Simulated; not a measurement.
# Cr3GaN (Pm-3m): vibrational entropy S against temperature, fitted and tested on a withheld row

System: Cr3GaN (Pm-3m), 3 Cr, 1 Ga and 1 N in the cell. Cell as run: a = 3.776, b = 3.776, c = 3.776 Å, angles 90.0, 90.0, 90.0°, 5 atoms. From the study “Cr3GaN (Pm-3m): phonons and vibrational spectra”.

Method: DFT PBEsol, scalar-relativistic, plane waves, PAW; PAW set soft_1. Settings shared by all rows: cutoff 420 eV, 12×12×12 k-mesh, 2×2×2 q-mesh, Methfessel-Paxton occupations, smearing width 0.2 eV, PAW set soft 1. This run has no spin polarisation, although Cr can carry a moment. The q mesh stands for a supercell only 7.6 Å across, so branches between the solved wavevectors are rough. The phonon runs are without spin polarisation, although Cr often carries a moment. These are harmonic frequencies at zero temperature: anharmonic shifts, linewidths and thermal expansion are left out.

Harmonic thermodynamic functions per atom, from the density of states. Interpolated from a 2×2×2 q mesh, rough between the solved points.

Results; the value marked ? is withheld:

```tsv
temperature (K)	vibrational entropy S (J/mol-atom/K)
0	0.00
50	0.93
100	5.58
200	15.46
300	23.16
400	29.26
500	?
600	38.50
700	42.14
800	45.34
900	48.19
1000	50.75
```

**Question.** What vibrational entropy S should the row at temperature = 500 K hold? Fit a suitable law to the other rows.

**Law.** At high temperature the harmonic entropy is S = 3R [ln(T/θ₀) + 1] + b/T², with kθ₀ the geometric mean of ħω, so S − 3R ln T is a straight line in 1/T² (3R = 24.943 J/(mol K), T in K). Only rows from 300 K up are used. In symbols, S − 3R ln T = c0 + c1 (10⁴/T²), with vibrational entropy S in J/mol-atom/K.

**Fit.** Least squares on 7 rows: the means are 0.0371096 for 10⁴/T² and -120.866 for S − 3R ln T; the sums about the means are Sxx = 0.00829651 and Sxy = 0.200906. So c1 = Sxy/Sxx = 24.2157 and c0 = -120.866 − c1 × 0.0371096 = -121.765.

```tsv
temperature (K)	10⁴/T²	S − 3R ln T	computed	fit	computed − fit
300	0.11111	-119.1117	23.16	23.197	-0.037
400	0.0625	-120.1875	29.26	29.196	0.064
600	0.027778	-121.0612	38.50	38.469	0.031
700	0.020408	-121.2662	42.14	42.135	0.005
800	0.015625	-121.3969	45.34	45.350	-0.010
900	0.012346	-121.4849	48.19	48.209	-0.019
1000	0.01	-121.5529	50.75	50.780	-0.030
```

The intercept is 3R (1 − ln θ₀), so θ₀ = exp(1 − c0/3R) = 358 K, or 249 cm⁻¹.

**Prediction.** At temperature = 500 K, 10⁴/T² = 0.04, the fit gives S − 3R ln T = -120.7964, so the law predicts 34.217 J/mol-atom/K. The computed value is 34.27 J/mol-atom/K, 0.053 above the prediction (0.2 % of it). The row lies between fitted rows, so this is an interpolation.

Cost of the run (DFPT phonons, PBEsol, Cr3GaN, 5 atoms, k-mesh 12×12×12, cutoff 420 eV, q-mesh 2×2×2): 9.8 min of wall time on 4 threads of Arm Neoverse V1, shared host.

[Logs are printed without paths, hosts, clocks, repeated set-up lines and the standing remarks that a program may print on its own settings, such as how far it seeks lower states.]

[Hosts, paths, dates, database ids (printed as entryN), source tags and the programs' standing remarks are cut or masked in the printed files.]
